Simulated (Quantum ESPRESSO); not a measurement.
# Carriers in HfO2, part 2 of 5

Wanted: the gap, valleys, effective masses and constant-relaxation-time transport of HfO2.

Quantum ESPRESSO 7.5; DFT LDA, scalar-relativistic, plane waves, PseudoDojo norm-conserving pseudopotentials.

So far, gap on the ground-state mesh (eV): step 2 (a first look on a coarse mesh) 3.56.

## Step 3: Ground state

The self-consistent density of the unstrained cell, on which its band runs build.

File scf.in:

```
 &control
    calculation='scf',
    prefix='x',
    outdir='./tmp',
    pseudo_dir='./pseudo',
    tprnfor=.true.,
    tstress=.true.,
 /
 &system
    ibrav=0,
    nat=3,
    ntyp=2,
    ecutwfc=84.0,
    occupations='fixed',
    nbnd=14,
 /
 &electrons
    conv_thr=1.0d-12,
    mixing_beta=0.7,
    electron_maxstep=100,
 /
ATOMIC_SPECIES
 Hf    178.4900  Hf.upf
 O      15.9990  O.upf
CELL_PARAMETERS angstrom
     0.000000000    2.557500000    2.557500000
     2.557500000    0.000000000    2.557500000
     2.557500000    2.557500000    0.000000000
ATOMIC_POSITIONS crystal
 Hf     0.000000000   0.000000000   0.000000000
 O      0.250000000   0.250000000   0.250000000
 O      0.750000000   0.750000000   0.750000000
K_POINTS automatic
 8 8 8 0 0 0
```

The run is started by

```console
OMP_NUM_THREADS=1 mpirun -n 4 pw.x -nk 4 -in scf.in > scf.out
```

What it wrote:

```text
[banner, memory and clock lines left out]
Program PWSCF v.7.5

     Message from routine setup:
     using ibrav=0 with symmetry is DISCOURAGED, use correct ibrav instead

     G-vector sticks info

     bravais-lattice index     =            0
     lattice parameter (alat)  =       6.8349  a.u.
     unit-cell volume          =     225.7738 (a.u.)^3
     number of atoms/cell      =            3
     number of atomic types    =            2
     number of electrons       =        24.00
     number of Kohn-Sham states=           14
     kinetic-energy cutoff     =      84.0000  Ry
     charge density cutoff     =     336.0000  Ry
     scf convergence threshold =      1.0E-12
     mixing beta               =       0.7000
     number of iterations used =            8  plain     mixing
     Exchange-correlation= SLA  PW   NOGX NOGC
                           (   1   4   0   0   0   0   0)

     celldm(1)=   6.834858  celldm(2)=   0.000000  celldm(3)=   0.000000
     celldm(4)=   0.000000  celldm(5)=   0.000000  celldm(6)=   0.000000

     crystal axes: (cart. coord. in units of alat)
               a(1) = (   0.000000   0.707107   0.707107 )
               a(2) = (   0.707107   0.000000   0.707107 )
               a(3) = (   0.707107   0.707107   0.000000 )

     reciprocal axes: (cart. coord. in units 2 pi/alat)
               b(1) = ( -0.707107  0.707107  0.707107 )
               b(2) = (  0.707107 -0.707107  0.707107 )
               b(3) = (  0.707107  0.707107 -0.707107 )

     PseudoPot. # 1 for Hf read from file:
     ./pseudo/Hf.upf
     Pseudo is Norm-conserving + core correction, Zval = 12.0
     Using radial grid of 1618 points,  8 beta functions with:
                l(1) =   0
                l(2) =   0
                l(3) =   1
                l(4) =   1
                l(5) =   2
                l(6) =   2
                l(7) =   3
                l(8) =   3

     PseudoPot. # 2 for O  read from file:
     ./pseudo/O.upf
     Pseudo is Norm-conserving + core correction, Zval =  6.0
     Using radial grid of  926 points,  5 beta functions with:
                l(1) =   0
                l(2) =   0
                l(3) =   1
                l(4) =   1
                l(5) =   2

     atomic species   valence    mass     pseudopotential
     Hf               12.00   178.49000     Hf( 1.00)
     O                 6.00    15.99900     O ( 1.00)

     48 Sym. Ops., with inversion, found

   Cartesian axes

     site n.     atom                  positions (alat units)
         1        Hf     tau(   1) = (   0.0000000   0.0000000   0.0000000  )
         2        O      tau(   2) = (   0.3535534   0.3535534   0.3535534  )
         3        O      tau(   3) = (   1.0606602   1.0606602   1.0606602  )

     number of k points=    29
                       cart. coord. in units 2pi/alat
        k(    1) = (   0.0000000   0.0000000   0.0000000), wk =   0.0039062
        k(    2) = (   0.0883883   0.0883883  -0.0883883), wk =   0.0312500
        k(    3) = (   0.1767767   0.1767767  -0.1767767), wk =   0.0312500
        k(    4) = (   0.2651650   0.2651650  -0.2651650), wk =   0.0312500
        k(    5) = (  -0.3535534  -0.3535534   0.3535534), wk =   0.0156250
        k(    6) = (   0.1767767   0.0000000   0.0000000), wk =   0.0234375
        k(    7) = (   0.2651650   0.0883883  -0.0883883), wk =   0.0937500
        k(    8) = (   0.3535534   0.1767767  -0.1767767), wk =   0.0937500
        k(    9) = (  -0.2651650  -0.4419417   0.4419417), wk =   0.0937500
        k(   10) = (  -0.1767767  -0.3535534   0.3535534), wk =   0.0937500
        k(   11) = (  -0.0883883  -0.2651650   0.2651650), wk =   0.0937500
        k(   12) = (   0.0000000  -0.1767767   0.1767767), wk =   0.0468750
        k(   13) = (   0.3535534   0.0000000   0.0000000), wk =   0.0234375
        k(   14) = (   0.4419417   0.0883883  -0.0883883), wk =   0.0937500
        k(   15) = (  -0.1767767  -0.5303301   0.5303301), wk =   0.0937500
        k(   16) = (  -0.0883883  -0.4419417   0.4419417), wk =   0.0937500
[...]
k(   22) = (   0.3535534   0.1767767   0.0000000), wk =   0.0937500
        k(   23) = (  -0.2651650  -0.4419417   0.6187184), wk =   0.1875000
        k(   24) = (  -0.1767767  -0.3535534   0.5303301), wk =   0.0937500
        k(   25) = (  -0.1767767  -0.5303301   0.7071068), wk =   0.0937500
        k(   26) = (  -0.0883883  -0.4419417   0.6187184), wk =   0.1875000
        k(   27) = (   0.0000000  -0.3535534   0.5303301), wk =   0.0937500
        k(   28) = (  -0.7071068   0.1767767  -0.0000000), wk =   0.0468750
        k(   29) = (  -0.7071068   0.3535534   0.0000000), wk =   0.0234375

     Dense  grid:    23505 G-vectors     FFT dimensions: (  40,  40,  40)

     Initial potential from superposition of free atoms

     starting charge      23.9985, renormalised to      24.0000
     Starting wfcs are   18 randomized atomic wfcs

     per-process dynamical memory:    23.9 Mb

     Self-consistent Calculation

     iteration #  1     ecut=    84.00 Ry     beta= 0.70
     Davidson diagonalization with overlap
     ethr =  1.00E-02,  avg # of iterations =  2.0

     total energy              =    -178.87800212 Ry
     estimated scf accuracy    <       1.05895458 Ry

     iteration #  2     ecut=    84.00 Ry     beta= 0.70
     Davidson diagonalization with overlap
     ethr =  4.41E-03,  avg # of iterations =  4.2

     total energy              =    -179.07550656 Ry
     estimated scf accuracy    <       1.69496035 Ry

     iteration #  3     ecut=    84.00 Ry     beta= 0.70
     Davidson diagonalization with overlap
     ethr =  4.41E-03,  avg # of iterations =  2.5

     total energy              =    -179.37735835 Ry
     estimated scf accuracy    <       0.01560969 Ry

     iteration #  4     ecut=    84.00 Ry     beta= 0.70
     Davidson diagonalization with overlap
     ethr =  6.50E-05,  avg # of iterations =  5.2

     total energy              =    -179.39770757 Ry
     estimated scf accuracy    <       0.08843165 Ry

     iteration #  5     ecut=    84.00 Ry     beta= 0.70
     Davidson diagonalization with overlap
     ethr =  6.50E-05,  avg # of iterations =  3.4

     total energy              =    -179.41283616 Ry
     estimated scf accuracy    <       0.00763058 Ry

     iteration #  6     ecut=    84.00 Ry     beta= 0.70
     Davidson diagonalization with overlap
     ethr =  3.18E-05,  avg # of iterations =  2.4

     total energy              =    -179.39591126 Ry
     estimated scf accuracy    <       0.02940080 Ry

     iteration #  7     ecut=    84.00 Ry     beta= 0.70
[...]
iteration # 16     ecut=    84.00 Ry     beta= 0.70
     Davidson diagonalization with overlap
     ethr =  4.41E-10,  avg # of iterations =  1.3

     total energy              =    -179.40501403 Ry
     estimated scf accuracy    <       0.00000013 Ry

     iteration # 17     ecut=    84.00 Ry     beta= 0.70
     Davidson diagonalization with overlap
     ethr =  4.41E-10,  avg # of iterations =  1.0

     total energy              =    -179.40501400 Ry
     estimated scf accuracy    <       0.00000009 Ry

     iteration # 18     ecut=    84.00 Ry     beta= 0.70
     Davidson diagonalization with overlap
     ethr =  3.56E-10,  avg # of iterations =  2.1

     total energy              =    -179.40501401 Ry
     estimated scf accuracy    <          2.8E-09 Ry

     iteration # 19     ecut=    84.00 Ry     beta= 0.70
     Davidson diagonalization with overlap
     ethr =  1.17E-11,  avg # of iterations =  4.3

     total energy              =    -179.40501401 Ry
     estimated scf accuracy    <          7.1E-10 Ry

     iteration # 20     ecut=    84.00 Ry     beta= 0.70
     Davidson diagonalization with overlap
     ethr =  2.97E-12,  avg # of iterations =  2.5

     total energy              =    -179.40501401 Ry
     estimated scf accuracy    <          1.1E-12 Ry

     iteration # 21     ecut=    84.00 Ry     beta= 0.70
     Davidson diagonalization with overlap
     ethr =  1.00E-13,  avg # of iterations =  4.1

     total energy              =    -179.40501401 Ry
     estimated scf accuracy    <          1.2E-11 Ry

     iteration # 22     ecut=    84.00 Ry     beta= 0.70
     Davidson diagonalization with overlap
     ethr =  1.00E-13,  avg # of iterations =  2.0

     End of self-consistent calculation

          k = 0.0000 0.0000 0.0000 (  2891 PWs)   bands (ev):

   -49.6586 -18.1378 -18.1378 -18.1378  -6.7484  -3.6911   6.2786   6.2786
     6.2786  10.9106  10.9106  10.9106  15.2029  15.2029

          k = 0.0884 0.0884-0.0884 (  2912 PWs)   bands (ev):

   -49.6568 -18.1981 -18.1445 -18.1445  -6.5476  -3.8647   6.4256   6.4256
     6.6860  10.4501  10.6284  10.6284  15.4836  15.4836

          k = 0.1768 0.1768-0.1768 (  2926 PWs)   bands (ev):

   -49.6526 -18.3389 -18.1608 -18.1608  -6.0667  -4.2197   6.7883   6.7883
     7.6303   9.5430  10.1144  10.1144  15.9008  15.9008

          k = 0.2652 0.2652-0.2652 (  2935 PWs)   bands (ev):

   -49.6483 -18.4732 -18.1769 -18.1769  -5.6385  -4.4428   7.1466   7.1466
     8.4984   8.7700   9.7825   9.7825  15.9779  15.9779

          k =-0.3536-0.3536 0.3536 (  2938 PWs)   bands (ev):

   -49.6465 -18.5271 -18.1836 -18.1836  -5.5152  -4.4581   7.2844   7.2844
     8.4624   8.8241   9.7017   9.7017  15.9084  15.9084

          k = 0.1768 0.0000 0.0000 (  2918 PWs)   bands (ev):

   -49.6562 -18.2027 -18.1545 -18.1545  -6.4770  -3.9227   6.4429   6.4429
     6.9088   9.6330  10.9293  10.9293  15.3951  15.6101

          k = 0.2652 0.0884-0.0884 (  2919 PWs)   bands (ev):

   -49.6528 -18.3066 -18.1730 -18.1718  -6.0759  -4.2188   6.7140   6.7343
     7.7622   8.6675  10.5950  10.6986  15.7244  15.9166

          k = 0.3536 0.1768-0.1768 (  2940 PWs)   bands (ev):

   -49.6486 -18.4319 -18.1986 -18.1891  -5.6027  -4.4879   7.0198   7.0848
     8.0720   8.7717  10.0540  10.2474  15.9567  16.0457

          k =-0.2652-0.4419 0.4419 (  2927 PWs)   bands (ev):

   -49.6460 -18.5036 -18.2225 -18.1935  -5.3939  -4.5321   7.0106   7.3973
     7.9194   9.3654   9.7392   9.9474  15.9295  16.0441

          k =-0.1768-0.3536 0.3536 (  2936 PWs)   bands (ev):

   -49.6466 -18.4852 -18.2284 -18.1837  -5.4329  -4.5328   6.9041   7.5128
     8.1027   9.1893   9.2978  10.3100  15.7862  16.2225

          k =-0.0884-0.2652 0.2652 (  2927 PWs)   bands (ev):

   -49.6500 -18.3883 -18.2108 -18.1653  -5.7581  -4.4089   6.7306   7.2064
     8.3793   8.7184   9.3724  10.7169  15.7372  16.2635

          k = 0.0000-0.1768 0.1768 (  2912 PWs)   bands (ev):

   -49.6542 -18.2695 -18.1754 -18.1490  -6.2470  -4.0976   6.5282   6.7173
     7.3427   9.6031   9.9544  10.9446  15.5760  15.9352

          k = 0.3536 0.0000 0.0000 (  2906 PWs)   bands (ev):

   -49.6506 -18.3520 -18.1947 -18.1947  -5.7815  -4.4149   6.9243   6.9243
     7.4901   8.5212  10.8272  10.8272  15.7750  15.9037

          k = 0.4419 0.0884-0.0884 (  2933 PWs)   bands (ev):

   -49.6472 -18.4334 -18.2293 -18.2131  -5.3468  -4.6533   6.6159   7.2867
     7.3425   9.5442  10.4626  10.4909  15.7428  16.1900

          k =-0.1768-0.5303 0.5303 (  2946 PWs)   bands (ev):

   -49.6446 -18.4726 -18.2869 -18.2175  -5.1039  -4.7065   6.2965   7.5069
     7.6770   9.8369  10.1683  10.3405  15.7918  16.3701

          k =-0.0884-0.4419 0.4419 (  2939 PWs)   bands (ev):

   -49.6443 -18.4491 -18.3331 -18.2054  -5.1128  -4.6764   6.4427   7.4534
     8.0525   8.9986  10.1444  10.6011  15.7242  16.5321

          k = 0.0000-0.3536 0.3536 (  2952 PWs)   bands (ev):

[...]
k = 0.5303-0.0000 0.0000 (  2930 PWs)   bands (ev):

[...]
k =-0.0884-0.6187 0.6187 (  2933 PWs)   bands (ev):

[...]
k = 0.0000-0.5303 0.5303 (  2932 PWs)   bands (ev):

[...]
k =-0.7071 0.0000 0.0000 (  2954 PWs)   bands (ev):

[...]
k = 0.3536 0.1768 0.0000 (  2924 PWs)   bands (ev):

   -49.6494 -18.3811 -18.2256 -18.1815  -5.6559  -4.4787   6.7726   7.2265
[...]
k =-0.2652-0.4419 0.6187 (  2944 PWs)   bands (ev):

   -49.6460 -18.4476 -18.2750 -18.1998  -5.2681  -4.6501   6.7550   7.2581
[...]
k =-0.1768-0.3536 0.5303 (  2938 PWs)   bands (ev):

   -49.6445 -18.4739 -18.2945 -18.2090  -5.1717  -4.6396   6.7470   7.0792
[...]
k =-0.1768-0.5303 0.7071 (  2939 PWs)   bands (ev):

   -49.6446 -18.4716 -18.2753 -18.2297  -4.9946  -4.8149   6.0619   7.3016
     7.8990   9.8589  10.3856  10.5249  15.6826  16.4117

          k =-0.0884-0.4419 0.6187 (  2938 PWs)   bands (ev):

   -49.6431 -18.4535 -18.3430 -18.2366  -4.9252  -4.7614   6.0613   7.0390
     8.4064   9.3319  10.2250  11.0185  15.8547  16.5066

          k = 0.0000-0.3536 0.5303 (  2936 PWs)   bands (ev):

   -49.6437 -18.4171 -18.3721 -18.2220  -4.9762  -4.7613   6.5097   6.8150
     8.5796   8.8558  10.3229  10.7822  15.8587  16.4904

          k =-0.7071 0.1768-0.0000 (  2934 PWs)   bands (ev):

   -49.6426 -18.5052 -18.2958 -18.2520  -4.9438  -4.6913   5.4575   7.5238
     8.3413   9.6846  10.0581  11.4169  15.5003  16.7048

          k =-0.7071 0.3536 0.0000 (  2936 PWs)   bands (ev):

   -49.6425 -18.4019 -18.4019 -18.2530  -4.8154  -4.8154   6.2701   6.5085
     8.9834   8.9834  10.1305  11.3118  16.1073  16.4271

     highest occupied, lowest unoccupied level (ev):    11.5132   15.0737

!    total energy              =    -179.40501401 Ry
     estimated scf accuracy    <          2.0E-13 Ry

     The total energy is the sum of the following terms:
     one-electron contribution =     -27.97664523 Ry
     hartree contribution      =      27.87932252 Ry
     xc contribution           =     -44.84096507 Ry
     ewald contribution        =    -134.46672623 Ry

     convergence has been achieved in  22 iterations

     Forces acting on atoms (cartesian axes, Ry/au):

     atom    1 type  1   force =     0.00000000    0.00000000    0.00000000
     atom    2 type  2   force =     0.00000000    0.00000000   -0.00000000
     atom    3 type  2   force =    -0.00000000   -0.00000000    0.00000000

     Total force =     0.000000     Total SCF correction =     0.000000

     Computing stress (Cartesian axis) and pressure

          total   stress  (Ry/bohr**3)                   (kbar)     P=     -220.60
  -0.00149961  -0.00000000  -0.00000000         -220.60       -0.00       -0.00
  -0.00000000  -0.00149961   0.00000000           -0.00     -220.60        0.00
  -0.00000000   0.00000000  -0.00149961           -0.00        0.00     -220.60

     XML data file, charge density, pseudopotentials, collected wavefunctions
```

Elapsed: 11 s, on 4 MPI ranks of Intel Xeon 6975P-C (Granite Rapids), shared host; peak memory 0.08 GiB.

This step gave:

| Property | Result |
| --- | --- |
| free energy | -2440.9296 eV |
| pressure | -22.06 GPa |
| gap on the ground-state mesh | 3.561 eV |

At this level the gap is 3.56 eV on the k-mesh of the self-consistent run, which can miss the band edges.

(Continued in part 3 of 5.)

[Launcher and loader lines and one remark on files are left out of these logs.]

[Logs are printed without paths, hosts, clocks, repeated set-up lines and the standing remarks that a program may print on its own settings, such as how far it seeks lower states.]

[Hosts, paths, dates, database ids (printed as entryN), source tags and the programs' standing remarks are cut or masked in the printed files.]
